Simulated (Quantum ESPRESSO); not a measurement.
## How RbBr (Fm-3m) screens a charge (Quantum ESPRESSO)

Aim: the relaxed cell of RbBr (Fm-3m) and its electronic and static dielectric tensors, which screen a charged defect from its periodic copies.

Program: Quantum ESPRESSO 7.5. Level of theory: Quantum ESPRESSO plane-wave DFT, PBEsol, GBRV 1.5 PBEsol potentials. Results are calculated unless marked as measured.

## 1. The starting structure

The structure is cubic, space group Fm-3m (No. 225). Conventional cell: a = 6.912 Å, b = 6.912 Å, c = 6.912 Å, α = 90.00°, β = 90.00°, γ = 90.00°. Rb has 6 Br at 3.46 Å nearest. Nearest to Br lie 6 Rb at 3.46 Å. Farther neighbours and most contacts between anions are not listed.

## 2. Relaxing cell and atoms

Linear response needs a structure at rest, so cell and atoms are relaxed first, and a last SCF run takes the basis of the final cell.

Contents of pw.in:

```
&CONTROL
  calculation = 'vc-relax'
  prefix = 'pwscf'
  outdir = './tmp'
  pseudo_dir = './pseudo'
  tprnfor = .true.
  tstress = .true.
  disk_io = 'low'
  nstep = 70
  forc_conv_thr = 0.00019
  etot_conv_thr = 0.0001
/
&SYSTEM
  ibrav = 0
  A = 4.88745193
  nat = 2
  ntyp = 2
  ecutwfc = 40
  ecutrho = 324
  nbnd = 12
  occupations = 'fixed'
/
&ELECTRONS
  conv_thr = 2d-09
  electron_maxstep = 100
  mixing_beta = 0.5
/
&IONS
  ion_dynamics = 'bfgs'
/
&CELL
  press_conv_thr = 0.3
/
ATOMIC_SPECIES
Rb    85.4678 rb_pbesol_v1.uspp.F.UPF
Br    79.9040 br_pbesol_v1.4.uspp.F.UPF
CELL_PARAMETERS alat
   0.0000000000    0.7071067807    0.7071067807
   0.7071067807    0.0000000000    0.7071067807
   0.7071067807    0.7071067807    0.0000000000
ATOMIC_POSITIONS alat
Rb     0.0000000000    0.0000000000    0.0000000000
Br     0.7071067807    0.7071067807    0.7071067807
K_POINTS automatic
7 7 7 0 0 0
```

The run is started by

```console
$ OMP_NUM_THREADS=1 mpirun -n 4 pw.x -nk 4 -in pw.in > pw.out
```

Log:

```text
[shortened: banners, details of potentials and solvers, and blank lines are left out]
     Message from routine setup:
     using ibrav=0 with symmetry is DISCOURAGED, use correct ibrav instead
     K-points division:     npool     =       4
     G-vector sticks info
     bravais-lattice index     =            0
     lattice parameter (alat)  =       9.2359  a.u.
     unit-cell volume          =     557.0948 (a.u.)^3
     number of atoms/cell      =            2
     number of atomic types    =            2
     number of electrons       =        16.00
     number of Kohn-Sham states=           12
     kinetic-energy cutoff     =      40.0000  Ry
     charge density cutoff     =     324.0000  Ry
     scf convergence threshold =      2.0E-09
     mixing beta               =       0.5000
     number of iterations used =            8  plain     mixing
     energy convergence thresh.=      1.0E-04
     force convergence thresh. =      1.9E-04
     press convergence thresh. =      3.0E-01
     Exchange-correlation= SLA  PW   PSX  PSC
                           (   1   4  10   8   0   0   0)
     nstep                     =           70
     crystal axes: (cart. coord. in units of alat)
               a(1) = (   0.000000   0.707107   0.707107 )
               a(2) = (   0.707107   0.000000   0.707107 )
               a(3) = (   0.707107   0.707107   0.000000 )
     PseudoPot. # 1 for Rb read from file:
     rb_pbesol_v1.uspp.F.UPF
     Pseudo is Ultrasoft + core correction, Zval =  9.0
[...]
PseudoPot. # 2 for Br read from file:
     br_pbesol_v1.4.uspp.F.UPF
     Pseudo is Ultrasoft + core correction, Zval =  7.0
[...]
atomic species   valence    mass     pseudopotential
     Rb                9.00    85.46780     Rb( 1.00)
     Br                7.00    79.90400     Br( 1.00)
     48 Sym. Ops., with inversion, found
     site n.     atom                  positions (alat units)
         1        Rb     tau(   1) = (   0.0000000   0.0000000   0.0000000  )
[...]
number of k points=    20
                       cart. coord. in units 2pi/alat
        k(    1) = (   0.0000000   0.0000000   0.0000000), wk =   0.0058309
[...]
Dense  grid:    55009 G-vectors     FFT dimensions: (  54,  54,  54)
     Smooth grid:    19027 G-vectors     FFT dimensions: (  40,  40,  40)
     Check: negative core charge=   -0.000001
     starting charge      15.4942, renormalised to      16.0000
     Self-consistent Calculation
     iteration #  1     ecut=    40.00 Ry     beta= 0.50
     total energy              =     -93.87753082 Ry
     estimated scf accuracy    <       0.06917146 Ry
     iteration #  2     ecut=    40.00 Ry     beta= 0.50
[...]
total energy              =     -93.88869027 Ry
     estimated scf accuracy    <       0.00000018 Ry
     iteration #  9     ecut=    40.00 Ry     beta= 0.50
[...]
k = 0.0000 0.0000 0.0000 (  2421 PWs)   bands (ev):
   -23.4030 -11.1594  -7.4817  -7.4817  -7.4817   1.0111   1.0111   1.0111
[...]
k = 0.1010 0.1010-0.1010 (  2379 PWs)   bands (ev):
   -23.4014 -11.1663  -7.4832  -7.4832  -7.4744   0.7800   0.9427   0.9427
[...]
[... the bands of further k-points are left out ...]
     highest occupied, lowest unoccupied level (ev):     1.0111    5.1700
!    total energy              =     -93.88869030 Ry
     estimated scf accuracy    <          9.2E-10 Ry
[...]
convergence has been achieved in   9 iterations
     Forces acting on atoms (cartesian axes, Ry/au):
     atom    1 type  1   force =     0.00000000    0.00000000   -0.00000000
[...]
Total force =     0.000000     Total SCF correction =     0.000000
          total   stress  (Ry/bohr**3)                   (kbar)     P=       -3.86
  -0.00002621   0.00000000  -0.00000000           -3.86        0.00       -0.00
[...]
number of scf cycles    =   1
     number of bfgs steps    =   0
     enthalpy           new  =     -93.8886903025 Ry
     new trust radius        =       0.0030931676 bohr
[...]
new unit-cell volume =    556.00040 a.u.^3 (    82.39076 Ang^3 )
[...]
CELL_PARAMETERS (alat=  9.23594559)
  -0.000000000   0.706643447   0.706643447
[...]
ATOMIC_POSITIONS (alat)
Rb               0.0000000000       -0.0000000000       -0.0000000000
[...]
Self-consistent Calculation
[...]
k = 0.0000 0.0000 0.0000 (  2421 PWs)   bands (ev):
[...]
k = 0.1019 0.1019-0.1019 (  2379 PWs)   bands (ev):
[...]
[... the bands of further k-points are left out ...]
     highest occupied, lowest unoccupied level (ev):     1.1835    5.4004
!    total energy              =     -93.88891066 Ry
[...]
convergence has been achieved in   7 iterations
     Forces acting on atoms (cartesian axes, Ry/au):
[...]
Total force =     0.000000     Total SCF correction =     0.000000
          total   stress  (Ry/bohr**3)                   (kbar)     P=       -0.57
[...]
number of scf cycles    =   6
     number of bfgs steps    =   5
     enthalpy           old  =     -93.8888647145 Ry
     enthalpy           new  =     -93.8889106648 Ry
     CASE: enthalpy          _new < enthalpy          _old
     new trust radius        =       0.0065806681 bohr
[...]
new unit-cell volume =    540.48096 a.u.^3 (    80.09101 Ang^3 )
[...]
CELL_PARAMETERS (alat=  9.23594559)
[...]
ATOMIC_POSITIONS (alat)
[...]
Self-consistent Calculation
[...]
k = 0.0000 0.0000 0.0000 (  2277 PWs)   bands (ev):
   -23.1369 -10.9884  -7.2189  -7.2189  -7.2189   1.2122   1.2122   1.2122
[...]
k = 0.1020 0.1020-0.1020 (  2310 PWs)   bands (ev):
   -23.1351 -10.9966  -7.2204  -7.2204  -7.2100   0.9676   1.1380   1.1380
[...]
[... the bands of further k-points are left out ...]
     highest occupied, lowest unoccupied level (ev):     1.2122    5.4389
!    total energy              =     -93.88891412 Ry
[...]
convergence has been achieved in  15 iterations
     Forces acting on atoms (cartesian axes, Ry/au):
     atom    1 type  1   force =    -0.00000000    0.00000000    0.00000000
[...]
Total force =     0.000000     Total SCF correction =     0.000000
          total   stress  (Ry/bohr**3)                   (kbar)     P=        0.02
   0.00000015  -0.00000000  -0.00000000            0.02       -0.00       -0.00
[...]
JOB DONE.
```

Elapsed: 1.7 min, on 4 MPI ranks of Intel Xeon Platinum 8259CL at 2.50GHz (Skylake/Cascade Lake), shared host; peak memory 0.49 GiB; 6.6 min of CPU time.

The volume goes from 82.55 to 80.09 Å³, a change of -3.0 %.

## 3. Response to a field and to displacements

After an SCF run on the relaxed cell, ph.x solves the response to a uniform field (electronic tensor, Born charges) and to each displacement at the zone centre; dynmat.x imposes the sum rule and adds the polar modes' share, which gives the static tensor.

Contents of pw.in:

```
&CONTROL
  calculation = 'scf'
  prefix = 'pwscf'
  outdir = './tmp'
  pseudo_dir = './pseudo'
  tprnfor = .true.
  disk_io = 'low'
/
&SYSTEM
  ibrav = 0
  A = 4.8383758
  nat = 2
  ntyp = 2
  ecutwfc = 40
  ecutrho = 324
  nbnd = 12
  occupations = 'fixed'
/
&ELECTRONS
  conv_thr = 2d-09
  electron_maxstep = 100
  mixing_beta = 0.5
/
ATOMIC_SPECIES
Rb    85.4678 rb_pbesol_v1.uspp.F.UPF
Br    79.9040 br_pbesol_v1.4.uspp.F.UPF
CELL_PARAMETERS alat
   0.0000000000    0.7071067813    0.7071067813
   0.7071067813    0.0000000000    0.7071067813
   0.7071067813    0.7071067813    0.0000000000
ATOMIC_POSITIONS alat
Rb     0.0000000000    0.0000000000    0.0000000000
Br     0.7071067813    0.7071067813    0.7071067813
K_POINTS automatic
6 6 6 0 0 0
```

Contents of ph.in:

```
dielectric tensors
&INPUTPH
  prefix = 'pwscf'
  outdir = './tmp'
  tr2_ph = 1d-15
  epsil = .true.
  trans = .true.
  fildyn = 'dyn'
  alpha_mix(1) = 0.5
/
0.0 0.0 0.0
```

Contents of dynmat.in:

```
&INPUT
  fildyn = 'dyn'
  asr = 'crystal'
  lperm = .true.
/
```

The run is started by

```console
$ OMP_NUM_THREADS=1 mpirun -n 4 pw.x -nk 4 -in pw.in > pw.out
$ OMP_NUM_THREADS=1 mpirun -n 4 ph.x -nk 4 -in ph.in > ph.out
$ OMP_NUM_THREADS=1 dynmat.x -in dynmat.in > dynmat.out
```

Log:

```text
[shortened: banners, details of potentials and solvers, and blank lines are left out]
[banner, memory and clock lines left out]
     ./tmp/pwscf.save/
     IMPORTANT: XC functional enforced from input :
     Exchange-correlation= PBESOL
                           (   1   4  10   8   0   0   0)
     Any further DFT definition will be discarded
     Please, verify this is what you really want
     G-vector sticks info
     Check: negative core charge=   -0.000001
     Number and degeneracy of irreps per q-point
       N         xq(1)         xq(2)         xq(3)   N irreps
       1   0.000000000   0.000000000   0.000000000       2
        3   3
     Calculation of q =    0.0000000   0.0000000   0.0000000
     dielectric tensors
     bravais-lattice index     =            0
     lattice parameter (alat)  =       9.1432  a.u.
     unit-cell volume          =     540.4810 (a.u.)^3
     number of atoms/cell      =            2
     number of atomic types    =            2
     kinetic-energy cut-off    =      40.0000  Ry
     charge density cut-off    =     324.0000  Ry
     convergence threshold     =      1.0E-15
     beta                      =       0.5000
     number of iterations used =            4
     Exchange-correlation= PBESOL
                           (   1   4  10   8   0   0   0)
     crystal axes: (cart. coord. in units of alat)
               a(1) = (  0.0000  0.7071  0.7071 )
               a(2) = (  0.7071  0.0000  0.7071 )
               a(3) = (  0.7071  0.7071  0.0000 )
     Atoms inside the unit cell:
     site n.  atom      mass           positions (alat units)
        1  Rb     85.4678   tau(    1) = (    0.00000    0.00000    0.00000  )
        2  Br     79.9040   tau(    2) = (    0.70711    0.70711    0.70711  )
     Computing dynamical matrix for
                    q = (   0.0000000   0.0000000   0.0000000 )
     49 Sym.Ops. (with q -> -q+G )
     G cutoff =  686.0918  (  53377 G-vectors)     FFT grid: ( 54, 54, 54)
     G cutoff =  338.8107  (  18499 G-vectors)  smooth grid: ( 40, 40, 40)
     number of k points=    16
                       cart. coord. in units 2pi/alat
        k(    1) = (   0.0000000   0.0000000   0.0000000), wk =   0.0092593
        k(    2) = (   0.1178511   0.1178511  -0.1178511), wk =   0.0740741
[...]
PseudoPot. # 1 for Rb read from file:
     rb_pbesol_v1.uspp.F.UPF
     Pseudo is Ultrasoft + core correction, Zval =  9.0
[...]
PseudoPot. # 2 for Br read from file:
     br_pbesol_v1.4.uspp.F.UPF
     Pseudo is Ultrasoft + core correction, Zval =  7.0
[...]
Mode symmetry, O_h (m-3m)  point group:
     Electric field:
     Dielectric constant
     Born effective charges as d Force / d E
     Atomic displacements:
     There are    2 irreducible representations
     Representation     1      3 modes -  To be done
     Representation     2      3 modes -  To be done
     Alpha used in Ewald sum =   2.8000
     Electric Fields Calculation
      thresh= 1.000E-02 alpha_mix =  0.500 |ddv_scf|^2 =  7.875E-08
      thresh= 2.806E-05 alpha_mix =  0.500 |ddv_scf|^2 =  5.884E-09
      thresh= 7.671E-06 alpha_mix =  0.500 |ddv_scf|^2 =  1.157E-09
      thresh= 3.401E-06 alpha_mix =  0.500 |ddv_scf|^2 =  8.793E-12
      thresh= 2.965E-07 alpha_mix =  0.500 |ddv_scf|^2 =  6.160E-13
      thresh= 7.848E-08 alpha_mix =  0.500 |ddv_scf|^2 =  2.667E-15
      thresh= 5.165E-09 alpha_mix =  0.500 |ddv_scf|^2 =  1.250E-16
     End of electric fields calculation
          Dielectric constant in cartesian axis
          (       2.586561516       0.000000000       0.000000000 )
          (       0.000000000       2.586561516       0.000000000 )
          (       0.000000000       0.000000000       2.586561516 )
          Effective charges (d Force / dE) in cartesian axis without acoustic sum rule applied (asr)
           atom    1  Rb    Mean Z*:        1.15611
      Ex  (        1.15611        0.00000        0.00000 )
      Ey  (        0.00000        1.15611        0.00000 )
      Ez  (        0.00000        0.00000        1.15611 )
           atom    2  Br    Mean Z*:       -1.15635
      Ex  (       -1.15635       -0.00000       -0.00000 )
      Ey  (       -0.00000       -1.15635        0.00000 )
      Ez  (       -0.00000       -0.00000       -1.15635 )
          Effective charges Sum: Mean:       -0.00024
             -0.00024        0.00000        0.00000
              0.00000       -0.00024        0.00000
[...]
Effective charges (d Force / dE) in cartesian axis with asr applied:
           atom    1  Rb    Mean Z*:        1.15623
      E*x (        1.15623        0.00000        0.00000 )
      E*y (        0.00000        1.15623        0.00000 )
      E*z (        0.00000        0.00000        1.15623 )
           atom    2  Br    Mean Z*:       -1.15623
      E*x (       -1.15623       -0.00000       -0.00000 )
      E*y (       -0.00000       -1.15623       -0.00000 )
      E*z (       -0.00000       -0.00000       -1.15623 )
     Representation #   1 modes #   1   2   3
     Self-consistent Calculation
[...]
Self-consistent Calculation
      thresh= 1.000E-02 alpha_mix =  0.500 |ddv_scf|^2 =  1.393E-07
      thresh= 3.733E-05 alpha_mix =  0.500 |ddv_scf|^2 =  2.013E-09
      thresh= 4.486E-06 alpha_mix =  0.500 |ddv_scf|^2 =  2.062E-10
      thresh= 1.436E-06 alpha_mix =  0.500 |ddv_scf|^2 =  5.596E-12
      thresh= 2.366E-07 alpha_mix =  0.500 |ddv_scf|^2 =  1.777E-13
      thresh= 4.215E-08 alpha_mix =  0.500 |ddv_scf|^2 =  9.787E-16
     End of self-consistent calculation
     Convergence has been achieved
     Number of q in the star =    1
     List of q in the star:
          1   0.000000000   0.000000000   0.000000000
          Dielectric constant in cartesian axis
          (       2.586561516       0.000000000       0.000000000 )
          (       0.000000000       2.586561516       0.000000000 )
          (       0.000000000       0.000000000       2.586561516 )
          Effective charges (d Force / dE) in cartesian axis without acoustic sum rule applied (asr)
           atom    1  Rb    Mean Z*:        1.15611
      Ex  (        1.15611        0.00000        0.00000 )
      Ey  (        0.00000        1.15611        0.00000 )
      Ez  (        0.00000        0.00000        1.15611 )
           atom    2  Br    Mean Z*:       -1.15635
      Ex  (       -1.15635       -0.00000       -0.00000 )
      Ey  (       -0.00000       -1.15635        0.00000 )
      Ez  (       -0.00000       -0.00000       -1.15635 )
          Effective charges Sum: Mean:       -0.00024
             -0.00024        0.00000        0.00000
              0.00000       -0.00024        0.00000
[...]
Effective charges (d Force / dE) in cartesian axis with asr applied:
           atom    1  Rb    Mean Z*:        1.15623
      E*x (        1.15623        0.00000        0.00000 )
      E*y (        0.00000        1.15623        0.00000 )
      E*z (        0.00000        0.00000        1.15623 )
           atom    2  Br    Mean Z*:       -1.15623
      E*x (       -1.15623       -0.00000       -0.00000 )
      E*y (       -0.00000       -1.15623       -0.00000 )
      E*z (       -0.00000       -0.00000       -1.15623 )
     Diagonalizing the dynamical matrix
     q = (    0.000000000   0.000000000   0.000000000 )
 **************************************************************************
     freq (    1) =       0.091081 [THz] =       3.038120 [cm-1]
     freq (    2) =       0.091081 [THz] =       3.038120 [cm-1]
     freq (    3) =       0.091081 [THz] =       3.038120 [cm-1]
     freq (    4) =       2.553438 [THz] =      85.173511 [cm-1]
     freq (    5) =       2.553438 [THz] =      85.173511 [cm-1]
     freq (    6) =       2.553438 [THz] =      85.173511 [cm-1]
 **************************************************************************
     Mode symmetry, O_h (m-3m)  point group:
     freq (   1-   3) =          3.0  [cm-1]   --> T_1u G_15  G_4- I
     freq (   4-   6) =         85.2  [cm-1]   --> T_1u G_15  G_4- I
     INITIALIZATION:
     DIELECTRIC CONSTANT AND EFFECTIVE CHARGES:
     DYNAMICAL MATRIX:
      Additional routines
```

The job ended after 2.9 min (4 MPI ranks; peak memory 0.58 GiB; 12 min of CPU time).

dynmat.x ends with

```
# mode   [cm-1]    [THz]      IR
    1     -0.00   -0.0000    0.0000
    2     -0.00   -0.0000    0.0000
    3      0.00    0.0000    0.0000
    4     85.19    2.5540    0.7469
    5     85.19    2.5540    0.7469
    6     85.19    2.5540    0.7469

Electronic dielectric permittivity tensor (relative, adimensional)
         2.586562    0.000000    0.000000
         0.000000    2.586562    0.000000
         0.000000    0.000000    2.586562

 ... with zone-center polar mode contributions
         5.326997    0.000000    0.000000
         0.000000    5.326997    0.000000
         0.000000    0.000000    5.326997
```

Electronic dielectric tensor:

```
2.59 0.00 0.00
0.00 2.59 0.00
0.00 0.00 2.59
```

Static dielectric tensor:

```
5.33 0.00 0.00
0.00 5.33 0.00
0.00 0.00 5.33
```

Optical modes at the zone centre without the long-range field (cm⁻¹): 85, 85, 85.

## 4. Results

| Property | Result |
| --- | --- |
| electronic dielectric constant, mean | 2.59 |
| static dielectric constant, mean | 5.33 |
| lowest optical mode | 85 cm⁻¹ |
| highest optical mode without the long-range field | 85 cm⁻¹ |

What this shows: The electrons alone screen by 2.59 on average and the ions raise this to 5.33, so the ions give 51 % of the static constant. All optical modes are real, so the cell is stable against zone-centre distortions; other wavevectors weren't tested. A semilocal functional tends to give too large an electronic constant, the mesh wasn't converged for it, and all is harmonic and at 0 K.

[Logs are printed without paths, hosts, clocks, repeated set-up lines and the standing remarks that a program may print on its own settings, such as how far it seeks lower states.]

[Hosts, paths, dates, database ids (printed as entryN), source tags and the programs' standing remarks are cut or masked in the printed files.]
